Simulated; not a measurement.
# Optical response of a layer of Ga2SeS (model structure), part 2 of 2

A sheet has no bulk dielectric constant, so the results for Ga2SeS (model structure) are given per area. The cell was made here by substitution or stacking, whether or not such a phase is known.

DFT, PBE, plane-wave PAW, default files, scalar-relativistic, independent-particle optical response without local fields.

So far: The starting structure; Relaxation.

## (3) Ground state and bands

The self-consistent density comes first; it also tells whether there is a gap, which decides the occupations and the need for a Drude term.

This step: DFT, PBE, plane-wave PAW, default files, scalar-relativistic, ground state.

input.yaml reads:

```yaml
crystal:
  lattice:
    - [3.7216038207, -2.9e-09, 0.0]
    - [1.8608019129, 3.2230034501, 0.0]
    - [0.0, 0.0, 33.0250492031]
  atoms:
    - { symbol: Se, position: [0.6666666667, 0.6666666667, 0.2412400878] }
    - { symbol: Ga, position: [0.0, 0.0, 0.2779666081] }
    - { symbol: Ga, position: [0.0, 0.0, 0.3527744631] }
    - { symbol: S, position: [0.6666666667, 0.6666666667, 0.3842999654] }
  periodic: [true, true, false]
kpoints:
  mp_grid: { grid: [8, 8, 1] }
  band_path:
    path:
      - [0.0, 0.0, 0.0]
      - [0.0, -0.5, 0.0]
      - [0.33333333, -0.33333333, 0.0]
      - [0.0, 0.0, 0.0]
    npoints: 20
scf:
  occupations: { method: fermi_dirac, width: 0.05 }
  n_extra_bands: 8
hamiltonian:
  xc: pbe
  pseudopotentials: { kind: paw }
output:
  forces: true
  stress: true
  populations: true
  write_bands: true
```

The run is started by

```console
$ dft run input.yaml --threads 4 --pin off --max-ram 8192MiB --backend cpu --events-out ev --progress --plain --runs-dir out
```

Numbers of over 12 decimals in the logs are rounded to 6 here.

The log of the run:

```text
[...]
Crystal: 4 atoms, lattice volume = 396.127 Å³
Basis set: ecut = 420 eV, 7779 PW (Γ), exchange–correlation on 50×50×450 points (8 copies of the dense FFT grid, shifted against one another)
Bands: 32, of which v1, the nominal top of the filled ones, is band 24 counted from 1 (23 counted from 0)
Symmetry: 6 space group operations
[...]
k-points: 10 of 64 (time reversal used)
[...]
SCF iter   1: F=—  HF=-13939.640660 eV  |F-HF|=—  |Δ(HF+E_count)|=         —  Δρ=9.95e-4  dr2=1.80e-2  ethr=1.77e-3  ⟨swp⟩=10.1  Hψ=1974  notcnv=0  defer=6
[...]
SCF iter   8: F=-13939.637934 eV  HF=-13939.637934 eV  |F-HF|=5.25e-8  |Δ(HF+E_count)|=   6.55e-7  Δρ=2.18e-6  dr2=1.71e-8  ethr=2.08e-10  ⟨swp⟩=17.7  Hψ=2110  notcnv=0
SCF 1 converged in 8 iterations: F = -13939.637934 eV  dr2 = 1.71e-8
[...]
NSCF: frozen V_eff on 61 k-points
SCF converged after 8 iterations
Free energy (F): -13939.637934 eV
[...]
Internal energy: -13939.637934 eV  (E = F + TS)
E sigma→0 (E₀):  -13939.637934 eV
Fermi energy:    -4.948710 eV
[...]
--- Forces (eV/Å), atoms counted from 1 ---
  atom   1  Se     0.00000000    -0.00000000     0.00170826
  atom   2  Ga    -0.00000000    -0.00000000     0.00502335
  atom   3  Ga    -0.00000000     0.00000000    -0.00287885
  atom   4  S      0.00000000     0.00000000    -0.00385002
  max |Σ_I F_I| component: 2.74e-6 eV/Å
--- 2D stress c σ (N/m, compression-positive) ---
        0.024568       0.000000       0.000000
        0.000000       0.024568       0.000000
        0.000000       0.000000       0.000000
  P = ½ c Tr σ = 0.0246 N/m
--- Band table (eV; the first three rows and the last of 10) ---
  k-point 0: bands = [... 20 lower, -7.1723, -6.2424, -6.2424, -6.1242, -3.9912, -2.8029, -1.0658 (-1.0658°), -1.0658 (-1.0658°), ... 4 higher]
  k-point 1: bands = [... 20 lower, -7.3722, -7.3042, -6.4879, -6.0187, -3.2516, -2.2250, -1.4372 (-1.4372°), -0.8002 (-0.8002°), ... 4 higher]
  k-point 2: bands = [... 20 lower, -8.1415, -7.7922, -6.9833, -6.1530, -3.1105, -2.8447, -0.8283 (-0.8283°), -0.6068 (-0.6068°), ... 4 higher]
  k-point 9: bands = [... 20 lower, -9.2652, -8.2598, -7.4982, -7.3308, -3.2101, -2.6015, -1.2342, -0.3157, ... 4 higher]
  ° read free of the cell's end (the report's vacuum.weakly_bound_levels)
--- Löwdin populations: 4 sites ---
  site symbol       q [e]
     0     Se     16.0287
     1     Ga     12.9150
     2     Ga     12.8066
     3      S      6.1136
  spilling = 0.002835 (of n_electrons = 48.000000)
```

Wall time 3.5 s (4 threads of AMD EPYC 9R45, shared host); peak memory 0.98 GiB.

The column dr2 measures how far the density is from self-consistency, as an energy; F and HF (Harris–Foulkes) agree once it is small.

Read-outs, printed or worked out from the files:

```
free energy                  : -13939.6379 eV
Fermi energy                 : -4.949 eV
gap by band count            : 2.028 eV
electrons                    : 48
symmetry operations          : 6
gap on the k-mesh            : 2.028 eV
gap on the path              : 2.020 eV
least direct gap on the path : 2.133 eV
```

There is a gap, 2.02 eV on the path, so no carriers' term is needed. The cell is left with forces up to 0.01 eV/Å after its relaxation.

Electronic bands along the path, in eV, zero at the Fermi level; v1 is the highest filled band, c1 the lowest empty one:

```tsv
point	v4	v3	v2	v1	c1	c2	c3	c4
Γ	-2.22	-1.29	-1.29	-1.18	0.96	2.15	3.88	3.88
halfway	-3.19	-2.84	-2.04	-1.20	1.84	2.10	4.12	4.34
M	-3.34	-2.80	-2.59	-2.28	1.22	1.48	3.36	3.69
halfway	-3.83	-3.40	-2.62	-2.29	1.80	2.13	3.70	4.14
K	-4.51	-3.18	-2.50	-2.49	1.64	2.42	3.75	4.62
halfway	-3.41	-3.09	-2.72	-1.26	2.43	2.56	3.56	4.48
Γ	-2.22	-1.29	-1.29	-1.18	0.96	2.15	3.88	3.88
```

## (4) Spectrum

With the density converged, the vertical transitions are summed over the zone.

This step: DFT, PBE, plane-wave PAW, default files, scalar-relativistic, independent-particle optical response without local fields.

input.yaml, the sections that differ from step 3:

```yaml
kpoints:
  mp_grid: { grid: [8, 8, 1] }
scf:
  occupations: { method: fixed }
output:
  optics:
    e_range: [0, 15]
    de: 0.05
    sigma: 0.1
    nscf_kmesh: { grid: [15, 15, 1] }
    bands: { spectra_wanted_up_to: 15 }
# crystal, hamiltonian: as in step 3
```

The log of the run:

```text
[...]
Crystal: 4 atoms, lattice volume = 396.127 Å³
Basis set: ecut = 420 eV, 7779 PW (Γ)
Bands: 29, of which v1, the nominal top of the filled ones, is band 24 counted from 1 (23 counted from 0)
Symmetry: 6 space group operations
[...]
k-points: 10 of 64 (time reversal used)
[...]
SCF iter   1: F=—  HF=-13939.641394 eV  |F-HF|=—  |Δ(HF+E_count)|=         —  Δρ=9.27e-4  dr2=1.79e-2  ethr=1.77e-3  ⟨swp⟩=6.5  Hψ=1263  notcnv=0  defer=30
[...]
SCF iter  13: F=-13939.637983 eV  HF=-13939.637983 eV  |F-HF|=7.46e-11  |Δ(HF+E_count)|=  2.73e-11  Δρ=1.43e-8  dr2=4.03e-12  ethr=1.00e-12  ⟨swp⟩=15.9  Hψ=1443  notcnv=0
SCF 1 converged in 13 iterations: F = -13939.637983 eV  dr2 = 4.03e-12
[...]
output.optics: what the bands over the 91 summed would add to eps1, eps2 and the energy-loss function is held between a lower and an upper bound (6 Lanczos steps). eps1, eps2 and their loss function (loss_summed_bands) are given on every row as the summed bands alone make them. Along an axis, on a row where the two bounds hold the loss function to about 1 % of the greater of itself and 0.5 % of |1/eps|, its cell (loss_completed) is given, with the completed eps1 and eps2 that it is formed of (a cell that is left empty reads nan in the table and null in the record). The two bounds hold it so along every axis on all 301 rows up to 15.000 eV. [rest of the remark cut]
SCF converged after 13 iterations
Free energy (F): -13939.637983 eV
[...]
Internal energy: -13939.637983 eV  (E = F + TS)
E sigma→0 (E₀):  -13939.637983 eV
Fermi energy:    -6.018741 eV
[...]
--- Band table (eV; the first three rows and the last of 10) ---
  k-point 0: bands = [... 20 lower, -7.1723, -6.2424, -6.2424, -6.1242, -3.9912, -2.8029, -1.0658, -1.0658, ... 1 higher]
  k-point 1: bands = [... 20 lower, -7.3723, -7.3043, -6.4879, -6.0187, -3.2516, -2.2250, -1.4372 (-1.4372°), -0.8002, ... 1 higher]
  k-point 2: bands = [... 20 lower, -8.1415, -7.7922, -6.9833, -6.1530, -3.1106, -2.8447, -0.8283 (-0.8283°), -0.6068, ... 1 higher]
  k-point 9: bands = [... 20 lower, -9.2653, -8.2599, -7.4982, -7.3309, -3.2102, -2.6015, -1.2343, -0.3158, ... 1 higher]
  ° read free of the cell's end (the report's vacuum.weakly_bound_levels)
```

Run time: 28 s. Hardware: 4 threads; peak memory 1.5 GiB.

This step gave:

```
static polarisability along x                         : 4.503 Å
onset (0.5 % absorbance, or the direct gap if higher) : 2.244 eV
strongest absorbance peak                             : 4.158 eV
peak absorbance                                       : 27.73 %
least direct gap on the mesh                          : 2.133 eV
bands summed                                          : 91
spectra valid up to                                   : 21.68 eV
program's estimate of the k-sum error in Im epsilon   : 0.04 %
electrons in the f-sum                                : 18.74
```

The absorbance of the free sheet, E ∥ x or y has structure finer than the step of the table below, so its rows give means over 0.5 eV, whole bins alone (the curve runs from 0 to 15 eV). Peaks (eV: height): 4.15: 27.7, 4.65: 27.4, 6.40: 20.1.

Absorbance of the free sheet, E ∥ x or y against photon energy; means over each step:

```tsv
photon energy (eV)	absorbance of the free sheet, E ∥ x or y (%)
1.5	0
2.0	0.0632
2.5	0.960
3.0	2.77
3.5	7.46
4.0	18.5
4.5	23.3
5.0	23.7
5.5	17.9
6.0	15.7
6.5	18.1
7.0	17.0
7.5	13.8
8.0	10.3
8.5	8.91
9.0	7.56
9.5	6.93
10.0	7.54
10.5	6.31
11.0	4.76
11.5	4.31
12.0	4.47
12.5	3.32
13.0	2.90
13.5	2.44
14.0	2.42
14.5	2.77
```

The Im polarisability per area, E ∥ x or y has structure finer than the step of the table below, so its rows give means over 0.5 eV, whole bins alone (the curve runs from 0 to 15 eV). Peaks (eV: height): 4.15: 15.2, 4.65: 13.3.

The Im polarisability per area, E ∥ x or y by photon energy; means over each step:

photon energy (eV), Im polarisability per area, E ∥ x or y (Å) and a bar:
```
      1.5        0.0 
      2.0        0.0 
      2.5        0.6 ##
      3.0        1.5 ####
      3.5        3.6 ##########
      4.0        9.4 ##########################
      4.5       11.0 ##############################
      5.0       10.1 ############################
      5.5        6.3 #################
      6.0        4.9 #############
      6.5        5.4 ###############
      7.0        4.6 #############
      7.5        3.4 #########
      8.0        2.3 ######
      8.5        1.8 #####
      9.0        1.4 ####
      9.5        1.2 ###
     10.0        1.3 ####
     10.5        1.0 ###
     11.0        0.7 ##
     11.5        0.6 ##
     12.0        0.6 ##
     12.5        0.4 #
     13.0        0.4 #
     13.5        0.3 #
     14.0        0.3 #
     14.5        0.3 #
```

Table of Re polarisability per area, E ∥ x or y by photon energy:

photon energy (eV), Re polarisability per area, E ∥ x or y (Å) and a bar from the least value:
```
      0.0        4.5 ###############
      0.5        4.6 ###############
      1.0        4.7 ###############
      1.5        5.0 ################
      2.0        5.7 #################
      2.5        6.4 ##################
      3.0        8.5 ######################
      3.5        8.9 #######################
      4.0       13.0 ##############################
      4.5        5.8 #################
      5.0       -2.0 ###
      5.5       -2.4 ##
      6.0       -1.5 ####
      6.5       -2.5 ##
      7.0       -2.1 ###
      7.5       -3.6 
      8.0       -2.8 #
      8.5       -2.4 ##
      9.0       -2.2 ##
      9.5       -1.8 ###
     10.0       -1.8 ###
     10.5       -1.8 ###
     11.0       -1.5 ####
     11.5       -1.4 ####
     12.0       -1.2 ####
     12.5       -1.2 ####
     13.0       -1.0 #####
     13.5       -0.9 #####
     14.0       -0.8 #####
     14.5       -0.7 #####
     15.0       -0.8 #####
```

## (5) Static response with local fields

Perturbation theory gives the static response with local fields and the functional's kernel, and it needs no empty bands.

This step: DFT, PBE, plane-wave PAW, default files, scalar-relativistic, static field response by perturbation theory with local fields.

input.yaml, as its differences from that of step 4:

```diff
@@ -18,8 +18,2 @@
   pseudopotentials: { kind: paw }
-output:
-  optics:
-    e_range: [0, 15]
-    de: 0.05
-    sigma: 0.1
-    nscf_kmesh: { grid: [15, 15, 1] }
-    bands: { spectra_wanted_up_to: 15 }
+dielectric: {}
```

The log of the run:

```text
[...]
Crystal: 4 atoms, lattice volume = 396.127 Å³
Basis set: ecut = 420 eV, 7779 PW (Γ), exchange–correlation on 50×50×450 points (8 copies of the dense FFT grid, shifted against one another)
Bands: 29, of which v1, the nominal top of the filled ones, is band 24 counted from 1 (23 counted from 0)
Symmetry: 6 space group operations
k-points: 21 of 64 (irreducible under 2 space group operations, time reversal used)
[...]
SCF iter   1: F=—  HF=-13939.640657 eV  |F-HF|=—  |Δ(HF+E_count)|=         —  Δρ=9.31e-4  dr2=1.80e-2  ethr=1.77e-3  ⟨swp⟩=6.6  Hψ=2682  notcnv=0  defer=63
[...]
SCF iter  11: F=-13939.637934 eV  HF=-13939.637934 eV  |F-HF|=1.46e-9  |Δ(HF+E_count)|=   1.27e-9  Δρ=8.89e-8  dr2=4.43e-11  ethr=1.00e-12  ⟨swp⟩=17.4  Hψ=2989  notcnv=0
SCF 1 converged in 11 iterations: F = -13939.637934 eV  dr2 = 4.43e-11
[...]
DFPT response loops at Γ: preconditioner auto → none (the input reference at scf.mixing.eps_inf says where Resta's filter doesn't serve); β = 0.50; Broyden in place of MSR1
── the response to a field inside a basis, on 10×10×1 k-points: an SCF that follows is theirs, and a resumed run solves both again ──
Bands: 25, of which v1, the nominal top of the filled ones, is band 24 counted from 1 (23 counted from 0)
k-points: 30 of 100 (irreducible under 2 space group operations, time reversal used)
[...]
Eigensolver: Dense (30 Hₖ)
SCF iter   1: F=—  HF=-13939.624317 eV  |F-HF|=—  |Δ(HF+E_count)|=         —  Δρ=1.11e-4  dr2=1.97e-5  ethr=1.00e-1
[...]
SCF iter   5: F=-13939.624325 eV  HF=-13939.624325 eV  |F-HF|=8.05e-9  |Δ(HF+E_count)|=   1.29e-7  Δρ=2.25e-6  dr2=1.97e-8  ethr=2.60e-9
SCF 1 converged in 5 iterations: F = -13939.624325 eV  dr2 = 1.97e-8
[...]
SCF converged after 11 iterations
Free energy (F): -13939.637934 eV
[...]
Internal energy: -13939.637934 eV  (E = F + TS)
E sigma→0 (E₀):  -13939.637934 eV
Fermi energy:    -6.018772 eV
[...]
--- Band table (eV; the first three rows and the last of 21) ---
  k-point 0: bands = [... 20 lower, -7.1723, -6.2424, -6.2424, -6.1243, -3.9913, -2.8030, -1.0659, -1.0659, ... 1 higher]
  k-point 1: bands = [... 20 lower, -7.3723, -7.3043, -6.4879, -6.0188, -3.2517, -2.2250, -1.4373 (-1.4373°), -0.8002, ... 1 higher]
  k-point 2: bands = [... 20 lower, -8.1416, -7.7923, -6.9834, -6.1530, -3.1106, -2.8448, -0.8284 (-0.8284°), -0.6069, ... 1 higher]
  k-point 20: bands = [... 20 lower, -8.8596, -8.7120, -7.6570, -6.8767, -2.9004, -2.5371, -1.4268, -0.2206, ... 1 higher]
  ° read free of the cell's end (the report's vacuum.weakly_bound_levels)
--- Dielectric response (ions clamped): 3 representative field directions + reference, inside a basis on a mesh of 100 k-points (Σ response iterations 21) ---
  ε∞ (high-frequency dielectric tensor):
        2.576901     0.000000     0.000000
        0.000000     2.576901     0.000000
        0.000000     0.000000     1.198595
  α∞ (the layer's polarisability for a field applied outside it; Å, Gaussian; ε∞ is over the cell's 33.025 Å):
        4.144175     0.000000     0.000000
        0.000000     4.144175     0.000000
        0.000000     0.000000     0.521918
  Born effective charges Z* (e; rows j = field, columns β = displacement):
    site 0:
        -2.20054   -0.00000    0.00000
        -0.00000   -2.20054    0.00000
        -0.00000    0.00000   -0.15402
    site 1:
         2.22822    0.00000    0.00000
         0.00000    2.22822    0.00000
         0.00000    0.00000    0.14779
    site 2:
         2.36302    0.00000    0.00000
         0.00000    2.36302    0.00000
         0.00000   -0.00000    0.19621
    site 3:
        -2.39070   -0.00000   -0.00000
        -0.00000   -2.39070   -0.00000
        -0.00000   -0.00000   -0.18997
  Z* charge neutrality: 8.565e-3 e pre-enforcement
  solved inside a basis spanned on kpoints, on 10×10×1 k-points, its susceptibility summed on 12×12×1: ε∞ is read to err by 9.4e-3, Z* by 2.1e-2 e (field_mesh: kpoints solves on kpoints); Z* is corrected for what the basis lacks
```

The job ended after 22 s (4 threads; peak memory 1.8 GiB).

Read-outs, printed or worked out from the files:

```
static polarisability along x : 4.144 Å
```

Polarisability per area with local fields (Å):

```
4.14 0.00 0.00
0.00 4.14 0.00
0.00 0.00 0.52
```

Diagonal elements. Born, by row:

```tsv
atom	Z*xx (e)	Z*yy (e)	Z*zz (e)
Se1	-2.201	-2.201	-0.154
Ga2	2.228	2.228	0.148
Ga3	2.363	2.363	0.196
S4	-2.391	-2.391	-0.19
```

The principal values of the polarisability per area with local fields are 0.52, 4.14 and 4.14 Å.

## (6) Outcome

```
gap on the path                                                   : 2.02 eV
least direct gap on the path                                      : 2.13 eV
static polarisability along x                                     : 4.50 Å
onset (0.5 % absorbance, or the direct gap if higher)             : 2.24 eV
strongest absorbance peak                                         : 4.16 eV
peak absorbance                                                   : 27.7 %
static polarisability along x (static response with local fields) : 4.14 Å
```

**Reading.** At this level (PBE, independent particles) the Ga2SeS sheet has a static in-plane polarisability of 4.50 Å (4.14 Å with local fields) and absorbs 0.5 % of green light at normal incidence. The gap is indirect (2.02 eV), so absorption without phonons can begin only at the direct gap of 2.13 eV. In the base run the highest peak of the absorbance is 27.7 % of normally incident light, at 4.16 eV (E ∥ x, up to 15 eV). With local fields and the functional's kernel the static response is 4.14 against 4.50 for independent particles (-8 %). In the base spectrum excitons and phonon-assisted transitions are missing, and so are local fields; PBE gaps are as a rule too small, which pulls the onset down and the polarisability up. In the base run ε includes the program's bounded estimate of what the bands above those summed add. In the base run the cell is 33.0 Å high, and the in-plane polarisability is (ε − 1) times that height over 4π; a run in another cell uses its own height.

[Logs are printed without paths, hosts, clocks, repeated set-up lines and the standing remarks that a program may print on its own settings, such as how far it seeks lower states.]

[Hosts, paths, dates, database ids (printed as entryN), source tags and the programs' standing remarks are cut or masked in the printed files.]
